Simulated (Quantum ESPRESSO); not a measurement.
**RbBr (Fm-3m): phonons by level of theory**

How much do the vibrations of RbBr (Fm-3m) move from one level of theory to another?

Calculated with Quantum ESPRESSO 7.5; DFT LDA, scalar-relativistic, plane waves, PseudoDojo norm-conserving pseudopotentials.

This is a report of a sequence of runs, with most program output left out.

The database entry behind the starting cell differs from later determinations by our own check (about 0.5 % short), so it need not match the best structure at ambient conditions.

## 1. The starting structure

Symmetry: Fm-3m, No. 225, cubic system. Conventional cell: a = 6.854 Å, b = 6.854 Å, c = 6.854 Å, α = 90.00°, β = 90.00°, γ = 90.00°. Rb has 6 Br at 3.43 Å nearest. Br has 6 Rb at 3.43 Å nearest. Farther neighbours and most contacts between anions are not listed.

## 2. A first look

A cheap run with smearing and empty bands tells whether the crystal has a gap, which decides between fixed occupations and smearing later on.

probe.in reads:

```
 &control
    calculation='scf',
    prefix='x',
    outdir='./tmp',
    pseudo_dir='./pseudo',
    tprnfor=.true.,
    tstress=.true.,
    verbosity='high',
 /
 &system
    ibrav=0,
    nat=2,
    ntyp=2,
    ecutwfc=44.0,
    occupations='smearing',
    smearing='gaussian',
    degauss=0.01,
 /
 &electrons
    conv_thr=1.0d-07,
    mixing_beta=0.7,
    electron_maxstep=100,
 /
ATOMIC_SPECIES
 Rb     85.4678  Rb.upf
 Br     79.9040  Br.upf
CELL_PARAMETERS angstrom
     0.000000000    3.427000000    3.427000000
     3.427000000    0.000000000    3.427000000
     3.427000000    3.427000000    0.000000000
ATOMIC_POSITIONS crystal
 Rb     0.000000000   0.000000000   0.000000000
 Br     0.500000000   0.500000000   0.500000000
K_POINTS automatic
 4 4 4 0 0 0
```

On the command line:

```console
$ OMP_NUM_THREADS=1 mpirun -n 4 pw.x -nk 4 -in probe.in > probe.out
```

Wall time 3.1 s (4 MPI ranks of Intel Xeon at 2.70GHz, shared host).

Read from the output:

| Item | Value |
| --- | --- |
| volume per atom | 40.25 Å³ |
| pressure | -1.264 GPa |
| gap on the k-mesh | 3.949 eV |

A gap of 3.9 eV opens on this mesh, so the crystal is taken as an insulator; the start stands at -1.3 GPa.

## 3. Relaxing the cell and atoms

The relaxation runs at a cutoff a fifth above that of the response, since stress converges more slowly with the basis than frequencies do. Forces and stress are brought to rest with tight thresholds.

relax.in reads:

```
 &control
    calculation='vc-relax',
    prefix='x',
    outdir='./tmp',
    pseudo_dir='./pseudo',
    tprnfor=.true.,
    tstress=.true.,
    forc_conv_thr=2.0d-05,
    etot_conv_thr=1.0d-07,
    nstep=40,
 /
 &system
    ibrav=0,
    nat=2,
    ntyp=2,
    ecutwfc=53,
    occupations='fixed',
    nbnd=10,
 /
 &electrons
    conv_thr=1.0d-11,
    mixing_beta=0.7,
    electron_maxstep=100,
 /
 &ions
 /
 &cell
    press_conv_thr=0.2,
 /
ATOMIC_SPECIES
 Rb     85.4678  Rb.upf
 Br     79.9040  Br.upf
CELL_PARAMETERS angstrom
     0.000000000    3.427000000    3.427000000
     3.427000000    0.000000000    3.427000000
     3.427000000    3.427000000    0.000000000
ATOMIC_POSITIONS crystal
 Rb     0.000000000   0.000000000   0.000000000
 Br     0.500000000   0.500000000   0.500000000
K_POINTS automatic
 6 6 6 0 0 0
```

On the command line:

```console
$ OMP_NUM_THREADS=1 mpirun -n 4 pw.x -nk 4 -in relax.in > relax.out
```

Wall time 27 s (4 MPI ranks).

Relaxation path:

```
step  energy less that of the first step (eV)  largest force (eV/Å)  pressure (GPa)  volume (Å³)
   1                                   0.0000                0.0000           -1.23        80.50
   2                                  -0.0038                0.0000           -1.16        79.99
   3                                  -0.0090                0.0000           -1.04        79.23
   4                                  -0.0156                0.0000           -0.85        78.11
   5                                  -0.0229                0.0000           -0.53        76.45
   6                                  -0.0269                0.0000            0.02        73.99
   7                                  -0.0269                0.0000            0.00        74.09
   8                                  -0.0269                0.0000            0.00        74.08
   9                                  -0.0268                0.0000            0.00        74.08
```

```csv
"conventional cell, symmetrised",before,after,change
a (Å),6.854,6.667,-2.7 %
b (Å),6.854,6.667,-2.7 %
c (Å),6.854,6.667,-2.7 %
volume (Å³/atom),40.25,37.04,-8.0 %
```

Final coordinates:

```cif
data_structure
_symmetry_space_group_name_H-M 'P 1'
_symmetry_Int_Tables_number 1
_cell_length_a 4.7142
_cell_length_b 4.7142
_cell_length_c 4.7142
_cell_angle_alpha 60.000
_cell_angle_beta 60.000
_cell_angle_gamma 60.000
_cell_volume 74.08
loop_
_atom_site_label
_atom_site_type_symbol
_atom_site_fract_x
_atom_site_fract_y
_atom_site_fract_z
_atom_site_occupancy
Rb1 Rb 0.00000 0.00000 0.00000 1
Br2 Br 0.50000 0.50000 0.50000 1
```

The last row of the table of steps is pw.x's closing run on a basis chosen anew for the final cell, so its energy can jump.

This step gave:

- volume per atom: 37.04 Å³
- pressure: 0.001 GPa
- gap on the k-mesh: 4.159 eV

The volume changes by -8.0 % from the cell with which this run began.

## 4. Ground state

Perturbation theory inherits every error of the wavefunctions, so the threshold is set near the limit of the arithmetic. With a gap, occupations are fixed, which also allows the response to an electric field.

scf.in reads:

```
 &control
    calculation='scf',
    prefix='x',
    outdir='./tmp',
    pseudo_dir='./pseudo',
    tprnfor=.true.,
    tstress=.true.,
 /
 &system
    ibrav=0,
    nat=2,
    ntyp=2,
    ecutwfc=44.0,
    occupations='fixed',
    nbnd=10,
 /
 &electrons
    conv_thr=1.0d-12,
    mixing_beta=0.7,
    electron_maxstep=100,
 /
ATOMIC_SPECIES
 Rb     85.4678  Rb.upf
 Br     79.9040  Br.upf
CELL_PARAMETERS angstrom
     0.000000000    3.333433427    3.333433427
     3.333433427    0.000000000    3.333433427
     3.333433427    3.333433427    0.000000000
ATOMIC_POSITIONS crystal
 Rb     0.000000000   0.000000000   0.000000000
 Br     0.500000000   0.500000000   0.500000000
K_POINTS automatic
 6 6 6 0 0 0
```

On the command line:

```console
$ OMP_NUM_THREADS=1 mpirun -n 4 pw.x -nk 4 -in scf.in > scf.out
```

Wall time 5.2 s (4 MPI ranks); 20 s of CPU time.

Numbers from this step:

```
pressure : -0.038 GPa
```

The cell stands at -0.038 GPa, close enough for phonons.

## 5. Zone-centre response

At q = 0 one unit cell holds all displacements; symmetry groups them into irreducible representations that are solved one by one. The response to a field gives ε∞ and the Born charges, which polar modes need.

ph.in reads:

```
phonons
 &inputph
    prefix='x',
    outdir='./tmp',
    fildyn='g.dyn',
    tr2_ph=1.0d-18,
    epsil=.true.,
 /
0.000000000000 0.000000000000 0.000000000000
```

On the command line:

```console
$ OMP_NUM_THREADS=1 mpirun -n 4 ph.x -nk 4 -in ph.in > ph.out
```

Wall time 57 s (4 MPI ranks); 3.8 min of CPU time.

Read from the output:

* miss of the charge sum rule: 0.001830 e
* largest acoustic frequency at the zone centre before the sum rule: -0.36 cm⁻¹
* highest optical zone-centre mode (no LO-TO term): 99.53 cm⁻¹
* lowest optical zone-centre mode: 99.53 cm⁻¹
* mean high-frequency dielectric constant: 2.735
* largest Born charge in size (third of the trace): 1.143 e

Born charge (rows field, columns displacement), before the sum rule (e), principal values of the symmetric part by kind of site:

```
atom  atoms with these values    low  middle   high   mean
 Rb1                        1   1.14    1.14   1.14   1.14
 Br2                        1  -1.14   -1.14  -1.14  -1.14
```

In full for Br2:

```
-1.14  0.00  0.00
 0.00 -1.14  0.00
 0.00  0.00 -1.14
```

High-frequency dielectric tensor:

```
2.73 0.00 0.00
0.00 2.73 0.00
0.00 0.00 2.73
```

The acoustic modes at Γ come out as far as 0.4 cm⁻¹ from zero, where they should vanish, a small numerical error; the Born charges miss their sum rule by 0.0018 e, which is good.

## 6. Modes with the sum rule

A rigid shift of the crystal must cost nothing, but grids and finite bases break this; the acoustic sum rule is imposed before the matrix is diagonalised again. With Born charges the intensities follow, and the static dielectric tensor.

dynmat.in reads:

```
 &input
    fildyn='g.dyn',
    asr='simple',
    fileig='dynmat.eig',
    lperm=.true.,
 /
```

On the command line:

```console
$ dynmat.x -in dynmat.in > dynmat.out
```

It took 0.73 s on 1 thread.

Numbers from this step:

| Property | Result |
| --- | --- |
| mean static dielectric constant | 4.855 |

Unit eigenvectors of the mass-weighted matrix after the sum rule; no LO-TO term. Modes at Γ, with each element's share of the kinetic energy:

```csv
mode,frequency (cm⁻¹),symmetry,Rb %,Br %
1,0.0,acoustic,52,48
2,0.0,acoustic,52,48
3,0.0,acoustic,52,48
4,99.5,T1u,48,52
5,99.5,T1u,48,52
6,99.5,T1u,48,52
```

Displacements in mode 4 (99.5 cm⁻¹), the largest set to 1:
```
Rb1  0.00 -0.93  0.00
Br2  0.00  1.00  0.00
```

Degenerate modes summed, no LO-TO term. Lines of the infrared spectrum (strongest = 100):

| position (cm⁻¹) | lines merged | label | IR intensity, relative |
| --- | --- | --- | --- |
| 100 | 3 | T1u | 100 |

Static dielectric tensor (ions relaxed, fixed cell):

```
4.85 0.00 0.00
0.00 4.85 0.00
0.00 0.00 4.85
```

The rule moves no optical mode by more than 0.1 cm⁻¹.

## 7. Modes along a direction of q (1 0 0)

A longitudinal polar mode sets up a macroscopic field that stiffens it; the term hangs on the direction from which q goes to zero.

dynmat.in reads:

```
 &input
    fildyn='g.dyn',
    asr='simple',
    fileig='dynmat.eig',
    q(1)=1.0,
    q(2)=0.0,
    q(3)=0.0,
 /
```

On the command line:

```console
$ dynmat.x -in dynmat.in > dynmat.out
```

The job ended after 0.72 s (1 thread).

Numbers from this step:

```yaml
highest_mode_moved_by_the_lo_to_term: 132.6 cm⁻¹
```

Zone-centre frequencies as printed; negative means imaginary. Modes:

| mode | frequency (cm⁻¹) |
| --- | --- |
| 1 | 0 |
| 2 | 0 |
| 3 | 0 |
| 4 | 99.53 |
| 5 | 99.53 |
| 6 | 132.6 |

The field moves one mode, from 100 to 133 cm⁻¹; the others stay.

## 8. Relaxing the cell and atoms, PBE, PseudoDojo NC

Each level has its own equilibrium cell, and frequencies belong to that cell.

The potential files change with the level, under the same file names as before.

This step: DFT PBE, scalar-relativistic, plane waves, PseudoDojo norm-conserving pseudopotentials (Quantum ESPRESSO 7.5).

Changes to relax.in since step 3:

```diff
@@ -15,3 +15,3 @@
     ntyp=2,
-    ecutwfc=53,
+    ecutwfc=55,
     occupations='fixed',
@@ -33,5 +33,5 @@
 CELL_PARAMETERS angstrom
-     0.000000000    3.427000000    3.427000000
-     3.427000000    0.000000000    3.427000000
-     3.427000000    3.427000000    0.000000000
+     0.000000000    3.333433427    3.333433427
+     3.333433427    0.000000000    3.333433427
+     3.333433427    3.333433427    0.000000000
 ATOMIC_POSITIONS crystal
```

On the command line:

```console
$ OMP_NUM_THREADS=1 mpirun -n 4 pw.x -nk 4 -in relax.in > relax.out
```

It took 38 s on 4 MPI ranks; 2.5 min of CPU time.

Relaxation path:

```
step  energy less that of the first step (eV)  largest force (eV/Å)  pressure (GPa)  volume (Å³)
   1                                   0.0000                0.0000            2.65        74.08
   2                                  -0.0156                0.0000            2.34        75.09
   3                                  -0.0308                0.0000            2.01        76.20
   4                                  -0.0497                0.0000            1.57        77.90
   5                                  -0.0702                0.0000            0.99        80.49
   6                                  -0.0854                0.0000            0.27        84.48
   7                                  -0.0869                0.0000            0.03        86.07
   8                                  -0.0869                0.0000            0.00        86.29
   9                                  -0.0869                0.0000            0.00        86.30
  10                                  -0.0871                0.0000            0.00        86.30
```

```
conventional cell, symmetrised  before  after   change
                         a (Å)   6.667  7.015   +5.2 %
                         b (Å)   6.667  7.015   +5.2 %
                         c (Å)   6.667  7.015   +5.2 %
              volume (Å³/atom)   37.04  43.15  +16.5 %
```

Final coordinates:

```cif
data_structure
_symmetry_space_group_name_H-M 'P 1'
_symmetry_Int_Tables_number 1
_cell_length_a 4.9603
_cell_length_b 4.9603
_cell_length_c 4.9603
_cell_angle_alpha 60.000
_cell_angle_beta 60.000
_cell_angle_gamma 60.000
_cell_volume 86.30
loop_
_atom_site_label
_atom_site_type_symbol
_atom_site_fract_x
_atom_site_fract_y
_atom_site_fract_z
_atom_site_occupancy
Rb1 Rb 0.00000 0.00000 0.00000 1
Br2 Br 0.50000 0.50000 0.50000 1
```

This step gave:

```
volume per atom   : 43.15 Å³
pressure          : 0 GPa
gap on the k-mesh : 4.194 eV
```

The volume changes by +16.5 % from the cell with which this run began.

## 9. Ground state, PBE, PseudoDojo NC

Changes to scf.in since step 4:

```diff
@@ -12,3 +12,3 @@
     ntyp=2,
-    ecutwfc=44.0,
+    ecutwfc=46.0,
     occupations='fixed',
@@ -25,5 +25,5 @@
 CELL_PARAMETERS angstrom
-     0.000000000    3.333433427    3.333433427
-     3.333433427    0.000000000    3.333433427
-     3.333433427    3.333433427    0.000000000
+     0.000000000    3.507479370    3.507479370
+     3.507479370    0.000000000    3.507479370
+     3.507479370    3.507479370    0.000000000
 ATOMIC_POSITIONS crystal
```

On the command line:

```console
$ OMP_NUM_THREADS=1 mpirun -n 4 pw.x -nk 4 -in scf.in > scf.out
```

The job ended after 6.1 s (4 MPI ranks).

Numbers from this step:

```
pressure : -0.02400 GPa
```

## 10. Zone-centre response, PBE, PseudoDojo NC

It starts from a fresh copy of the ground state of step 9.

ph.in is that of step 5.

On the command line:

```console
$ OMP_NUM_THREADS=1 mpirun -n 4 ph.x -nk 4 -in ph.in > ph.out
```

It took 79 s on 4 MPI ranks; 5.3 min of CPU time.

Read from the output:

* miss of the charge sum rule: 0.001520 e
* largest acoustic frequency at the zone centre before the sum rule: -1.38 cm⁻¹
* highest optical zone-centre mode (no LO-TO term): 76.19 cm⁻¹
* lowest optical zone-centre mode: 76.19 cm⁻¹
* mean high-frequency dielectric constant: 2.463
* largest Born charge in size (third of the trace): 1.166 e

Born charge (rows field, columns displacement), before the sum rule (e), principal values of the symmetric part by kind of site:

```
atom  atoms with these values    low  middle   high   mean
 Rb1                        1   1.16    1.16   1.16   1.16
 Br2                        1  -1.17   -1.17  -1.17  -1.17
```

In full for Br2:

```
-1.17  0.00  0.00
 0.00 -1.17  0.00
 0.00  0.00 -1.17
```

The acoustic modes at Γ come out as far as 1.4 cm⁻¹ from zero, where they should vanish, a small numerical error; the Born charges miss their sum rule by 0.0015 e, which is good.

## 11. Zone-centre analysis, PBE, PseudoDojo NC

dynmat.in reads:

```
 &input
    fildyn='g.dyn',
    asr='simple',
    fileig='dynmat.eig',
    lperm=.true.,
 /
```

On the command line:

```console
$ dynmat.x -in dynmat.in > dynmat.out
```

Run time: 0.75 s. Hardware: 1 thread.

Read from the output:

```yaml
highest_optical_zone_centre_mode_no_lo_to_term: 76.21 cm⁻¹
lowest_optical_zone_centre_mode: 76.21 cm⁻¹
mean_static_dielectric_constant: 5.691
```

Unit eigenvectors of the mass-weighted matrix after the sum rule; no LO-TO term. The modes at Γ (shares of kinetic energy by element, %):

| mode | frequency (cm⁻¹) | symmetry | Rb % | Br % |
| --- | --- | --- | --- | --- |
| 1 | 0.0 | acoustic | 52 | 48 |
| 2 | 0.0 | acoustic | 52 | 48 |
| 3 | 0.0 | acoustic | 52 | 48 |
| 4 | 76.2 | T1u | 48 | 52 |
| 5 | 76.2 | T1u | 48 | 52 |
| 6 | 76.2 | T1u | 48 | 52 |

With PBE and PseudoDojo NC the highest optical mode lies at 76 cm⁻¹, -23.4 % from the first level, in a cell 16.5 % larger.

## 12. Check by a frozen phonon, PBE, PseudoDojo NC

The atoms are moved along one mode, by 0.015 Å at most in any Cartesian component, and the restoring forces give its frequency without the response code: a check of the response kernel of this functional.

frozen.in reads:

```
 &control
    calculation='scf',
    prefix='x',
    outdir='./tmp',
    pseudo_dir='./pseudo',
    tprnfor=.true.,
 /
 &system
    ibrav=0,
    nat=2,
    ntyp=2,
    ecutwfc=46.0,
    occupations='fixed',
    nbnd=10,
 /
 &electrons
    conv_thr=1.0d-11,
    mixing_beta=0.7,
    electron_maxstep=100,
 /
ATOMIC_SPECIES
 Rb     85.4678  Rb.upf
 Br     79.9040  Br.upf
CELL_PARAMETERS angstrom
     0.000000000    3.507479370    3.507479370
     3.507479370    0.000000000    3.507479370
     3.507479370    3.507479370    0.000000000
ATOMIC_POSITIONS crystal
 Rb    -0.002636160   0.002636160  -0.001361845
 Br     0.502819730   0.497180270   0.501456845
K_POINTS automatic
 6 6 6 0 0 0
```

On the command line:

```console
$ OMP_NUM_THREADS=1 mpirun -n 4 pw.x -nk 4 -in frozen.in > frozen.out
```

Run time: 15 s. Hardware: 4 MPI ranks; 58 s of CPU time.

Read from the output:

| Quantity | Value |
| --- | --- |
| frequency from the forces | 76.3 cm⁻¹ |
| frequency from linear response | 76.2 cm⁻¹ |

The forces give 76.3 cm⁻¹ against 76.2 cm⁻¹ from linear response after the sum rule.

## 13. The LO-TO splitting (0 0 1)

dynmat.in reads:

```
 &input
    fildyn='g.dyn',
    asr='simple',
    fileig='dynmat.eig',
    q(1)=0.0,
    q(2)=0.0,
    q(3)=1.0,
 /
```

On the command line:

```console
$ dynmat.x -in dynmat.in > dynmat.out
```

Elapsed: 0.7 s, on 1 thread.

Read from the output:

| Quantity | Value |
| --- | --- |
| highest mode moved by the LO-TO term | 115.8 cm⁻¹ |

Zone-centre frequencies as printed; negative means imaginary. Modes:

| mode | frequency (cm⁻¹) |
| --- | --- |
| 1 | 0 |
| 2 | 0 |
| 3 | 0 |
| 4 | 76.21 |
| 5 | 76.21 |
| 6 | 115.8 |

The field moves one mode, from 76 to 116 cm⁻¹; the others stay.

## 14. Relaxing the cell and atoms, PBEsol, PseudoDojo NC

The potential files change with the level, under the same file names as before.

This step: DFT PBEsol, scalar-relativistic, plane waves, PseudoDojo norm-conserving pseudopotentials (Quantum ESPRESSO 7.5).

relax.in is that of step 8.

On the command line:

```console
$ OMP_NUM_THREADS=1 mpirun -n 4 pw.x -nk 4 -in relax.in > relax.out
```

Run time: 51 s. Hardware: 4 MPI ranks.

The steps of the relaxation:

| step | energy less that of the first step (eV) | largest force (eV/Å) | pressure (GPa) | volume (Å³) |
| --- | --- | --- | --- | --- |
| 1 | 0.0000 | 0.0000 | 1.34 | 74.08 |
| 2 | -0.0040 | 0.0000 | 1.20 | 74.59 |
| 3 | -0.0079 | 0.0000 | 1.05 | 75.15 |
| 4 | -0.0129 | 0.0000 | 0.85 | 75.99 |
| 5 | -0.0185 | 0.0000 | 0.55 | 77.27 |
| 6 | -0.0228 | 0.0000 | 0.16 | 79.21 |
| 7 | -0.0233 | 0.0000 | 0.01 | 80.07 |
| 8 | -0.0233 | 0.0000 | 0.00 | 80.13 |
| 9 | -0.0233 | 0.0000 | 0.00 | 80.13 |
| 10 | -0.0235 | 0.0000 | 0.00 | 80.13 |

```
conventional cell, symmetrised  before  after  change
                         a (Å)   6.667  6.844  +2.7 %
                         b (Å)   6.667  6.844  +2.7 %
                         c (Å)   6.667  6.844  +2.7 %
              volume (Å³/atom)   37.04  40.07  +8.2 %
```

The relaxed structure:

```
CELL_PARAMETERS angstrom
0.00000 3.42182 3.42182
3.42182 0.00000 3.42182
3.42182 3.42182 0.00000
ATOMIC_POSITIONS crystal
Rb 0.00000 0.00000 0.00000
Br 0.50000 0.50000 0.50000
```

This step gave:

| Quantity | Value |
| --- | --- |
| volume per atom | 40.07 Å³ |
| pressure | -0.001 GPa |
| gap on the k-mesh | 4.224 eV |

The volume changes by +8.2 % from the cell with which this run began.

(Continued in part 2 of 2.)

[Host names and launcher messages were left out of these logs when they were recorded.]

[Logs are printed without paths, hosts, clocks, repeated set-up lines and the standing remarks that a program may print on its own settings, such as how far it seeks lower states.]

[Hosts, paths, dates, database ids (printed as entryN), source tags and the programs' standing remarks are cut or masked in the printed files.]
